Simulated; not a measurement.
# The substitutional impurity Na_B in BP (F-43m) at charge −2

One charge state (−2) of a substitutional impurity in BP (F-43m), run in a cell of 54 host atoms with 1 B taken out and 1 Na put in.

Calculated with an electronic-structure code; plane-wave PAW DFT, r2SCAN; relaxation and single points of a defect supercell at fixed charge in a uniform background.

**1. Set-up**

The cell holds 54 atoms: 26 B, 27 P and 1 Na. Its edges and angles: a = 9.623 Å, b = 9.623 Å, c = 9.623 Å, α = 60.0°, β = 60.0°, γ = 60.0°. It derives from BP (space group F-43m). Nearest the centre at fractional (0.667, 0.333, 0.667): Na47 at 0.00 Å, P22 at 1.96 Å, P40 at 1.96 Å, P24 at 1.96 Å, P28 at 1.96 Å, B41 at 3.21 Å, B35 at 3.21 Å, B29 at 3.21 Å. The cell carries charge −2.

Coordinates:

```xyz
54
Lattice="0.0000 6.8046 6.8046 6.8046 0.0000 6.8046 6.8046 6.8046 0.0000" Properties=species:S:1:pos:R:3 pbc="T T T"
B     0.0000    0.0000    0.0000
P     3.4023    3.4023    3.4023
B     2.2682    2.2682    0.0000
P     5.6705    5.6705    3.4023
B     4.5364    4.5364    0.0000
P     7.9386    7.9386    3.4023
B     2.2682    0.0000    2.2682
P     5.6705    3.4023    5.6705
B     4.5364    2.2682    2.2682
P     7.9386    5.6705    5.6705
B     6.8046    4.5364    2.2682
P    10.2068    7.9386    5.6705
B     4.5364    0.0000    4.5364
P     7.9386    3.4023    7.9386
B     6.8046    2.2682    4.5364
P    10.2068    5.6705    7.9386
B     9.0727    4.5364    4.5364
P    12.4750    7.9386    7.9386
B     0.0000    2.2682    2.2682
P     3.4023    5.6705    5.6705
B     2.2682    4.5364    2.2682
P     5.6705    7.9386    5.6705
B     4.5364    6.8046    2.2682
P     7.9386   10.2068    5.6705
B     2.2682    2.2682    4.5364
P     5.6705    5.6705    7.9386
B     4.5364    4.5364    4.5364
P     7.9386    7.9386    7.9386
B     6.8046    6.8046    4.5364
P    10.2068   10.2068    7.9386
B     4.5364    2.2682    6.8046
P     7.9386    5.6705   10.2068
B     6.8046    4.5364    6.8046
P    10.2068    7.9386   10.2068
B     9.0727    6.8046    6.8046
P    12.4750   10.2068   10.2068
B     0.0000    4.5364    4.5364
P     3.4023    7.9386    7.9386
B     2.2682    6.8046    4.5364
P     5.6705   10.2068    7.9386
B     4.5364    9.0727    4.5364
P     7.9386   12.4750    7.9386
B     2.2682    4.5364    6.8046
P     5.6705    7.9386   10.2068
B     4.5364    6.8046    6.8046
P     7.9386   10.2068   10.2068
Na    6.8046    9.0727    6.8046
P    10.2068   12.4750   10.2068
B     4.5364    4.5364    9.0727
P     7.9386    7.9386   12.4750
B     6.8046    6.8046    9.0727
P    10.2068   10.2068   12.4750
B     9.0727    9.0727    9.0727
P    12.4750   12.4750   12.4750
```

Known beforehand: the electronic dielectric constant, 9.31, and the static one, 9.42, computed on the host (DFPT, PBEsol, on the r2SCAN cell), and a cell off the functional's own equilibrium shifts the ionic part.

The cell's shortest repeat is 9.6 Å.

The run is spin-polarised, with the moment locked to 2 μB.

**2. Geometry, r2SCAN**

Random displacements of about 0.05 Å break the site symmetry at the start, so that the relaxation can reach a distorted minimum if there is one. Forces are taken on a 2×2×2 shifted mesh. The cell holds 2 electrons more than the neutral one, with a uniform background that keeps it neutral on the whole. The moment is locked at 2 μB to get this spin state; other moments, where tried, are runs of their own.

qm2_M2.relax/input.yaml

```yaml
crystal:
  lattice:
    - [0.0, 2.26818541, 2.26818541]
    - [2.26818541, 0.0, 2.26818541]
    - [2.26818541, 2.26818541, 0.0]
  atoms:
    - { symbol: B, position: [0.0, 0.0, 0.0] }
    - { symbol: P, position: [0.75, 0.75, 0.75] }
  supercell: [3, 3, 3]
  defects: [{ substitution: { at: 46, symbol: Na } }]
total_charge: -2
basis:
  ecutwfc: 500
  xc_grid: 2
hamiltonian:
  xc: r2scan
  pseudopotentials: { kind: paw, paw: { folder: soft_1 } }
kpoints:
  mp_grid: { grid: [2, 2, 2], shift: [0.5, 0.5, 0.5] }
magnetization:
  spin_polarized: true
  initial_magnetization: 2
  spin_locking: { lock_magnetization: hard }
scf:
  occupations: { method: fixed }
  max_iter: 60
output:
  forces: true
  charged_corrections: { epsilon: 9.31, static_epsilon: 9.42 }
relax:
  f_tol: 0.02
  max_steps: 80
  random_displacement: { amplitude: 0.05, seed: 8041 }
checkpoint:
  write: "../qm2_M2.relax.run"
  compress: false
  write_wavefunctions: true
  write_every: 100000
```

Launch:

```
> dft run input.yaml --threads 4 --pin off --max-ram 7536MiB --backend cpu --events-out ev --progress --plain --runs-dir out
```

Numbers of over 12 decimals in the logs are rounded to 6 here.

What it wrote:

```text
[... repeated set-up lines and file paths are left out, and long positions are rounded to six places ...]
Warning: This run holds its total moment fixed (magnetization.spin_locking.lock_magnetization: hard) and mixes its density by anderson or broyden (scf.mixing.algorithm, typed or taken by auto). [...]
Engine: dft, x86_64-unknown-linux-gnu
Pseudopotentials: kind: paw
Pseudopotential: B, paw, valence charge 3, recommended cutoff 500 eV (meta_gga), soft_1/B.paw
Pseudopotential: P, paw, valence charge 5, recommended cutoff 500 eV (meta_gga), soft_1/P.paw
Pseudopotential: Na, paw, valence charge 9, recommended cutoff 500 eV (meta_gga), soft_1/Na.paw
Functional definition: r2SCAN
  parameter k0 = 0.174
  parameter k1 = 0.065
  parameter a1 = 4.9479
  exchange = r2scan_x(k0 = k0, k1 = k1, a1 = a1)
  correlation = r2scan_c
Crystal: 54 atoms, lattice volume = 630.129 Å³
Basis set: ecut = 500 eV, 16049 PW (Γ), exchange–correlation on 144×144×144 points (8 copies of the dense FFT grid, shifted against one another)
Bands: 167, of which v1, the nominal top of the filled ones, is band 112 counted from 1 (111 counted from 0)
Symmetry: 1 space group operations
k-points: 4 of 8 (time reversal used)
Non-local potential: B, projectors of the file, l = 0: 2, l = 1: 2, l = 2: 1
Non-local potential: P, projectors of the file, l = 0: 2, l = 1: 2, l = 2: 1
Non-local potential: Na, projectors of the file, l = 0: 3, l = 1: 2, l = 2: 1
PAW form: soft (Blöchl's): semilocal exchange-correlation on the pseudo side does not see the compensation charge
PAW frozen core: B, regenerated for the run's functional (the file was generated under x = pbe(κ = 0.804, μ = 0.219515), c = pbe(β = 0.066725))
PAW frozen core: P, regenerated for the run's functional (the file was generated under x = pbe(κ = 0.804, μ = 0.219515), c = pbe(β = 0.066725))
PAW frozen core: Na, regenerated for the run's functional (the file was generated under x = pbe(κ = 0.804, μ = 0.219515), c = pbe(β = 0.066725))
PAW one-centre angular grid: B, 302 points (default); XC on 223 of its mesh's 2233 points in the sphere
PAW one-centre angular grid: P, 302 points (default); XC on 160 Gauss nodes
PAW one-centre angular grid: Na, 302 points (default); XC on 317 of its mesh's 2451 points in the sphere
Initial density: superposition of atomic densities (chi_scale 0.1, normalization cell, long waves kept (reshape's long-wave potential 0.12 eV rms))
Starting moments: Σ|m| = 2 μB on 54 of 54 sites
Initial wavefunctions: pseudopotential atomic-orbital guess
Functional: x = r2scan, c = r2scan; τ floored in thin density (d = 2e-4 eV/Å³)
SCF iter   1: F=—  HF=-26057.753507 eV  |F-HF|=—  |Δ(HF+E_count)|=         —  Δρ=4.18e-2 (↑4.18e-2 ↓4.14e-2)  dr2=5.30e1  dr2_τ=1.38e0  dr2_m=2.39e-2  M=2.000 μB ∫|m|=2.000 μB  β_m=1.20  ethr=3.10e-3  ⟨swp⟩=6.5  Hψ=4899  notcnv=0  defer=404
preconditioner: auto → Resta (q_TF=auto, 2.296 Å⁻¹)  ε∞=4.5  [insulator: Δε(μ)=0.024 eV  Ē_g=11.636 eV  n_scr=136 (ndim 8)  ℏωp=21.7 eV  f_vac=0.000  ε∞_Penn≈4.5]
spin=Collinear: Resta preconditioning applied to the charge; magnetization (m = ρ↑ − ρ↓) channel mixes plain (no charge-response kernel on spin).
SCF iter   2: F=—  HF=-26051.416715 eV  |F-HF|=—  |Δ(HF+E_count)|=    6.34e0  Δρ=2.88e-2 (↑2.87e-2 ↓2.88e-2)  dr2=2.30e1  dr2_τ=4.63e-2  dr2_m=4.48e-3  M=2.000 μB ∫|m|=2.006 μB  β_m=1.20  ethr=3.10e-3  ⟨swp⟩=3.0  Hψ=2096  notcnv=0  defer=414  κ⁻¹=1.0e0(r=1)
SCF iter   3: F=—  HF=-26047.991357 eV  |F-HF|=—  |Δ(HF+E_count)|=    3.43e0  Δρ=1.05e-2 (↑1.04e-2 ↓1.05e-2)  dr2=2.53e0  dr2_τ=1.01e-2  dr2_m=2.87e-3  M=2.000 μB ∫|m|=2.045 μB  β_m=1.20  ethr=3.10e-3  ⟨swp⟩=3.8  Hψ=1975  notcnv=0  defer=415  κ⁻¹=5.4e-2(r=2)
SCF iter   4: F=—  HF=-26047.907063 eV  |F-HF|=—  |Δ(HF+E_count)|=   8.43e-2  Δρ=5.40e-3 (↑5.40e-3 ↓5.38e-3)  dr2=7.70e-1  dr2_τ=2.57e-3  dr2_m=5.17e-4  M=2.000 μB ∫|m|=2.036 μB  β_m=1.20  ethr=1.13e-3  ⟨swp⟩=2.9  Hψ=1979  notcnv=0  defer=416  κ⁻¹=8.1e-3(r=3)
SCF iter   5: F=—  HF=-26047.873839 eV  |F-HF|=—  |Δ(HF+E_count)|=   3.32e-2  Δρ=1.25e-3 (↑1.25e-3 ↓1.22e-3)  dr2=5.25e-2  dr2_τ=3.95e-4  dr2_m=8.38e-4  M=2.000 μB ∫|m|=2.017 μB  β_m=1.20  ethr=3.44e-4  ⟨swp⟩=4.0  Hψ=2067  notcnv=0  defer=424  κ⁻¹=6.1e-4(r=4)
SCF iter   6: F=—  HF=-26047.879163 eV  |F-HF|=—  |Δ(HF+E_count)|=   5.32e-3  Δρ=8.45e-4 (↑8.45e-4 ↓8.45e-4)  dr2=1.34e-2  dr2_τ=1.47e-4  dr2_m=1.47e-4  M=2.000 μB ∫|m|=2.026 μB  β_m=1.20  ethr=2.34e-5  ⟨swp⟩=3.6  Hψ=1936  notcnv=0  defer=424  κ⁻¹=2.3e-4(r=5)
SCF iter   7: F=—  HF=-26047.881466 eV  |F-HF|=—  |Δ(HF+E_count)|=   2.30e-3  Δρ=4.12e-4 (↑4.09e-4 ↓4.12e-4)  dr2=2.85e-3  dr2_τ=6.19e-5  dr2_m=6.09e-5  M=2.000 μB ∫|m|=2.025 μB  β_m=1.20  ethr=5.99e-6  ⟨swp⟩=2.4  Hψ=1874  notcnv=0  defer=424  κ⁻¹=9.5e-5(r=6)
SCF iter   8: F=—  HF=-26047.882373 eV  |F-HF|=—  |Δ(HF+E_count)|=   9.07e-4  Δρ=2.54e-4 (↑2.35e-4 ↓2.54e-4)  dr2=1.15e-3  dr2_τ=2.06e-5  dr2_m=1.73e-5  M=2.000 μB ∫|m|=2.025 μB  β_m=1.20  ethr=1.27e-6  ⟨swp⟩=3.0  Hψ=2213  notcnv=0  defer=424  κ⁻¹=1.2e-5(r=7)
SCF iter   9: F=—  HF=-26047.882525 eV  |F-HF|=—  |Δ(HF+E_count)|=   1.51e-4  Δρ=1.69e-4 (↑1.69e-4 ↓1.66e-4)  dr2=3.98e-4  dr2_τ=6.83e-6  dr2_m=3.56e-6  M=2.000 μB ∫|m|=2.025 μB  β_m=1.20  ethr=5.12e-7  ⟨swp⟩=2.8  Hψ=1771  notcnv=0  defer=424  κ⁻¹=7.7e-6(r=8)
SCF iter  10: F=—  HF=-26047.882742 eV  |F-HF|=—  |Δ(HF+E_count)|=   2.18e-4  Δρ=7.77e-5 (↑5.27e-5 ↓7.77e-5)  dr2=1.03e-4  dr2_τ=8.70e-7  dr2_m=6.49e-6  M=2.000 μB ∫|m|=2.025 μB  β_m=1.20  ethr=1.78e-7  ⟨swp⟩=2.8  Hψ=1954  notcnv=0  defer=424  κ⁻¹=1.5e-6(r=8)
SCF iter  11: F=—  HF=-26047.882759 eV  |F-HF|=—  |Δ(HF+E_count)|=   1.64e-5  Δρ=3.59e-5 (↑3.16e-5 ↓3.59e-5)  dr2=2.62e-5  dr2_τ=1.33e-7  dr2_m=4.22e-7  M=2.000 μB ∫|m|=2.025 μB  β_m=1.20  ethr=4.60e-8  ⟨swp⟩=2.5  Hψ=1814  notcnv=0  defer=424  κ⁻¹=6.2e-6(r=8)
SCF iter  12: F=—  HF=-26047.882763 eV  |F-HF|=—  |Δ(HF+E_count)|=   3.72e-6  Δρ=2.30e-5 (↑1.11e-5 ↓2.30e-5)  dr2=9.67e-6  dr2_τ=8.22e-8  dr2_m=8.88e-7  M=2.000 μB ∫|m|=2.025 μB  β_m=1.20  ethr=4.46e-9  ⟨swp⟩=5.5  Hψ=3940  notcnv=0  κ⁻¹=4.3e-6(r=8)
SCF iter  13: F=—  HF=-26047.882763 eV  |F-HF|=—  |Δ(HF+E_count)|=   7.47e-7  Δρ=6.87e-6 (↑4.00e-6 ↓6.87e-6)  dr2=7.40e-7  dr2_τ=1.52e-8  dr2_m=8.94e-8  M=2.000 μB ∫|m|=2.025 μB  β_m=1.20  ethr=4.32e-9  ⟨swp⟩=4.8  Hψ=3630  notcnv=0  κ⁻¹=1.5e-5(r=8)
SCF iter  14: F=-26047.882763 eV  HF=-26047.882763 eV  |F-HF|=1.21e-7  |Δ(HF+E_count)|=   1.36e-7  Δρ=3.11e-6 (↑2.55e-6 ↓3.11e-6)  dr2=1.89e-7  dr2_τ=7.46e-9  dr2_m=7.83e-9  M=2.000 μB ∫|m|=2.025 μB  ethr=3.30e-10  ⟨swp⟩=4.0  Hψ=3085  notcnv=0
SCF 1 converged in 14 iterations: F = -26047.882763 eV  dr2 = 1.89e-7
[...]
SCF iter   4: F=—  HF=-26054.852301 eV  |F-HF|=—  |Δ(HF+E_count)|=   2.14e-4  Δρ=1.67e-5 (↑1.53e-5 ↓1.67e-5)  dr2=4.76e-6  dr2_τ=3.64e-8  dr2_m=6.40e-8  M=2.000 μB ∫|m|=2.029 μB  β_m=1.20  ethr=1.17e-8  ⟨swp⟩=2.0  Hψ=1845  notcnv=0  defer=416  κ⁻¹=3.7e-3(r=3)
SCF iter   5: F=—  HF=-26054.852302 eV  |F-HF|=—  |Δ(HF+E_count)|=   9.60e-7  Δρ=6.67e-6 (↑6.67e-6 ↓6.17e-6)  dr2=7.02e-7  dr2_τ=5.72e-9  dr2_m=2.67e-8  M=2.000 μB ∫|m|=2.029 μB  β_m=1.20  ethr=2.13e-9  ⟨swp⟩=2.9  Hψ=1858  notcnv=0  defer=416  κ⁻¹=1.4e-3(r=4)
SCF iter   6: F=—  HF=-26054.852303 eV  |F-HF|=—  |Δ(HF+E_count)|=   2.24e-7  Δρ=2.98e-6 (↑2.83e-6 ↓2.98e-6)  dr2=1.87e-7  dr2_τ=1.55e-9  dr2_m=1.09e-8  M=2.000 μB ∫|m|=2.029 μB  β_m=1.20  ethr=3.13e-10  ⟨swp⟩=2.1  Hψ=1834  notcnv=0  defer=416  κ⁻¹=5.5e-4(r=5)
SCF iter   7: F=—  HF=-26054.852303 eV  |F-HF|=—  |Δ(HF+E_count)|=   5.51e-8  Δρ=2.00e-6 (↑1.91e-6 ↓2.00e-6)  dr2=1.03e-7  dr2_τ=7.71e-10  dr2_m=1.17e-9  M=2.000 μB ∫|m|=2.029 μB  β_m=1.20  ethr=4.46e-11  ⟨swp⟩=5.0  Hψ=3542  notcnv=0  κ⁻¹=5.7e-5(r=6)
SCF iter   8: F=—  HF=-26054.852303 eV  |F-HF|=—  |Δ(HF+E_count)|=   2.56e-8  Δρ=8.24e-7 (↑7.99e-7 ↓8.24e-7)  dr2=1.26e-8  dr2_τ=2.05e-10  dr2_m=3.37e-10  M=2.000 μB ∫|m|=2.029 μB  β_m=1.20  ethr=4.46e-11  ⟨swp⟩=4.9  Hψ=3383  notcnv=0  κ⁻¹=9.5e-6(r=7)
SCF iter   9: F=-26054.852303 eV  HF=-26054.852303 eV  |F-HF|=8.80e-10  |Δ(HF+E_count)|=   4.88e-9  Δρ=4.59e-7 (↑4.53e-7 ↓4.59e-7)  dr2=4.25e-9  dr2_τ=6.37e-11  dr2_m=3.95e-11  M=2.000 μB ∫|m|=2.029 μB  ethr=5.61e-12  ⟨swp⟩=3.9  Hψ=2753  notcnv=0
SCF 11 converged in 9 iterations: F = -26054.852303 eV  dr2 = 4.25e-9
relax step  11: F+E_penalty+E_count = -26054.85230270 eV  Δ(F+E_penalty+E_count) = -2.346e-4 eV  max|allowed force component| = 7.697e-3 eV/Å  Δτ_max = 0.0098 Å  (9 SCF iters, accepted)
NSCF: frozen V_eff on 4 k-points
the band table was solved once a step of the walk had ended and its energy, with any forces and stress, was formed, with the checks that follow a solve (7966 applications of the Hamiltonian). They found nothing against the state; [...]
iter 1 solved again at ethr=1.90e-12 eV; its pass at ethr=3.10e-3 eV (dr2=4.26e-9 eV) is discarded
SCF iter   1: F=—  HF=-26054.852303 eV  |F-HF|=—  |Δ(HF+E_count)|=         —  Δρ=4.59e-7 (↑4.53e-7 ↓4.59e-7)  dr2=4.24e-9  dr2_τ=6.36e-11  dr2_m=4.10e-11  M=2.000 μB ∫|m|=2.029 μB  β_m=1.20  ethr=1.90e-12  ⟨swp⟩=2.2  Hψ=4591  notcnv=0
SCF iter   2: F=-26054.852303 eV  HF=-26054.852303 eV  |F-HF|=7.35e-10  |Δ(HF+E_count)|=  8.51e-10  Δρ=3.41e-7 (↑3.40e-7 ↓3.41e-7)  dr2=2.36e-9  dr2_τ=3.28e-11  dr2_m=6.05e-12  M=2.000 μB ∫|m|=2.029 μB  ethr=1.89e-12  ⟨swp⟩=2.0  Hψ=2264  notcnv=0
SCF 12 converged in 2 iterations: F = -26054.852303 eV  dr2 = 2.36e-9
NSCF: frozen V_eff on 4 k-points
the band table was solved once a step of the walk had ended and its energy, with any forces and stress, was formed, with the checks that follow a solve (4936 applications of the Hamiltonian). They found nothing against the state; [...]
SCF converged after 2 iterations
Stability not checked: this state was not tested for a lower state beside it, because the mixer in use, unlike msr1, does not test its closes by its own steps (another_mixer; see scf.mixing.algorithm and scf.lower_state_search)
Magnetization: 2.0000 μB (113.0000 up, 111.0000 down)
Absolute magnetization: 2.0304 μB (∫|ρ↑−ρ↓|, with the PAW one-centre terms)
Spin contamination: 0.0048 ħ² per cell (⟨S²⟩ above its minimum at these occupations)
Per-site moments (μB) at R_I (Å): [(0.00744295, 0.809065), (0.019988, 0.799591), (0.00710158, 0.809067), [... 51 left out ...]
Free energy (F): -26054.852303 eV
Harris-Foulkes:  -26054.852303 eV  (|F-HF|=7.35e-10)
Internal energy: -26054.852303 eV  (E = F + TS)
E sigma→0 (E₀):  -26054.852303 eV
Fermi energy:    10.580266 (↑ 11.103321, ↓ 9.873613) eV
--- Per-component energies (eV) ---
  E_band       = 361.666728
  E_kinetic    = 3380.205084
  E_local      = -3105.540831  (includes V_loc(G=0)·N_el)
  E_nonlocal   = 1333.000186
  E_hartree    = 998.942299
  E_xc         = -2771.826539
  E_vxc        = -2993.911354  (∫ρ·V_xc dr)
  E_paw        = -17653.134446  (= ΣΔE_a)
  E_vpaw       = -388.083928  (= ΣTr[D̂ρ^β])
  E_aug_tail   = -0.000034  (compensation charges beyond the density's cutoff)
  E_vtau       = 138.112975  (kinetic-family band-sum trace: ∫τ·v_τ [+ j·A + Jᵃ·Aᵃ] dr)
  E_ewald      = -8233.539517
  E_core_change = -2.958506  (= ΣΔE_core)
  E_smearing   = -0.000000  (= −TS)
  E_closure    = 0.000000  (closes the sum)
  E_deformation_potential = -32.788843  (in the stress; not in F)
  Σ components = -26054.852303   (vs F -26054.852303, Δ=0.00e0)
--- Forces (eV/Å), atoms counted from 1 ---
  atom   1  B      0.00028762     0.00166819     0.00134127
  atom   2  P     -0.00174548    -0.00201727    -0.00093780
  [... 19 atoms left out ...]
  atom  22  P     -0.00142838     0.00027682     0.00141226
  [... 1 atom left out ...]
  atom  24  P      0.00199463     0.00158085     0.00274113
  atom  25  B     -0.00148092     0.00194954    -0.00254663
  [... 2 atoms left out ...]
  atom  28  P      0.00149873     0.00262083     0.00447809
  atom  29  B      0.00043836     0.00245380     0.00013997
  [... 5 atoms left out ...]
  atom  35  B     -0.00081047     0.00266578    -0.00397668
  [... 4 atoms left out ...]
  atom  40  P      0.00510224    -0.00118377     0.00290251
  atom  41  B      0.00238468     0.00174052     0.00117524
  [... 3 atoms left out ...]
  atom  45  B      0.00171366     0.00327928    -0.00257966
  [... 1 atom left out ...]
  atom  47  Na    -0.00099053    -0.00270626    -0.00616413
  [... 7 atoms left out ...]
  max |Σ_I F_I| component: 6.04e-3 eV/Å
--- Charged-cell corrections in eV (Makov–Payne, q = -2.000 e, ε = 9.420) ---
  F (periodic)     = -26054.852303  (uncorrected; the corrections below are reported, never added to it)
  E_corr1          = +1.029977  (monopole, q²α_M/2εL)
  F Makov-Payne    = -26053.822326  (F + E_corr1; no measured alignment; for a localised charge, not one spread in a band: unchecked)
  no potential alignment in this run, which stands beside a crystal: run the host's input off dft write-host-input, and read the two finished runs by dft place-levels (neither reads a slab, a wire or a sheet, whose cell leaves a vacuum)
--- Band table (eV; the first three rows and the last of 8) ---
  k-point 0 ↑: bands = ["-44.2003", "-14.7673", "-14.7084", "-14.6523", [... 159 left out ...] "15.8612", "15.8700", "16.5113", "16.5819"]
  k-point 1 ↑: bands = ["-44.2003", "-14.7673", "-14.7084", "-14.6523", [... 159 left out ...] "15.7569", "15.7630", "15.8393", "15.8520"]
  [... further k-points left out ...]
--- Relaxed structure (11 steps of the walk, 11 accepted, 0 SCFs on fresh bases) ---
  F+E_penalty+E_count = -26054.85230270 eV   max|allowed force component| = 7.697e-3 eV/Å
  atoms:
    - { symbol: B, position: [0.000432, 0.000471, -0.002331] }
    - { symbol: P, position: [0.247479, 0.251991, 0.248003] }
    [... 19 atoms left out ...]
    - { symbol: P, position: [0.580509, 0.247510, 0.579440] }
    [... 1 atom left out ...]
    - { symbol: P, position: [0.544323, 0.211443, 1.028046] }
    - { symbol: B, position: [0.325180, 0.336709, -0.000233] }
    [... 2 atoms left out ...]
    - { symbol: P, position: [0.575608, 0.612592, 0.567812] }
    - { symbol: B, position: [0.334555, 0.332429, 0.662530] }
    [... 5 atoms left out ...]
    - { symbol: B, position: [0.332565, 0.669630, 0.662658] }
    [... 4 atoms left out ...]
    - { symbol: P, position: [0.946575, 0.242365, 0.567306] }
    - { symbol: B, position: [0.665421, 0.001519, 0.662540] }
    [... 3 atoms left out ...]
    - { symbol: B, position: [0.666276, 0.333246, 0.335090] }
    [... 1 atom left out ...]
    - { symbol: Na, position: [0.653937, 0.319444, 0.739761] }
    [... 7 atoms left out ...]
```

Run time: 4.9 min. Hardware: 4 threads of Intel Xeon 6975P-C (Granite Rapids), shared host; peak memory 3.7 GiB.

Relaxation path:

```tsv
step	energy less that of the first step (eV)	largest force component (eV/Å)
1	0.0000	6.7844
2	-4.9140	3.0018
3	-6.5917	0.7115
4	-6.7309	0.2630
5	-6.7993	0.3114
6	-6.8978	0.2833
7	-6.9130	0.3653
8	-6.9641	0.1079
9	-6.9685	0.0393
10	-6.9693	0.0143
11	-6.9695	0.0077
```

The atoms that moved most (Å, from the sites as typed, ahead of the random displacement, the mean shift of all atoms taken out):

```tsv
atom	dx	dy	dz	length
P24	0.492	0.491	-0.525	0.871
Na47	0.400	0.409	-0.178	0.599
P40	-0.164	0.093	0.155	0.244
P28	0.090	-0.160	0.150	0.237
P22	-0.047	-0.047	-0.033	0.074
B25	0.018	-0.058	-0.030	0.068
B37	-0.057	0.018	-0.030	0.067
B43	0.041	0.041	0.013	0.059
```

The largest force component ends at 0.0077 eV/Å, within the tolerance of 0.02 eV/Å. The energy fell by 6.97 eV, counted from the randomly displaced start.

Neighbours of Na47 at the end:

```tsv
atom	distance (Å)
P24	2.275
P40	2.388
P28	2.391
P22	2.451
B43	2.700
B37	2.868
B25	2.876
B11	3.127
B53	3.134
```

(Continued in part 2 of 2.)

[Logs are printed without paths, hosts, clocks, repeated set-up lines and the standing remarks that a program may print on its own settings, such as how far it seeks lower states.]

[Hosts, paths, dates, database ids (printed as entryN), source tags and the programs' standing remarks are cut or masked in the printed files.]

[A defect's name tells the site on which it was built; relaxed atoms can leave that site.]

[For some hosts the program warned that the k-mesh of the response run may be too coarse for force constants and the static dielectric constant; such warnings are not shown here.]
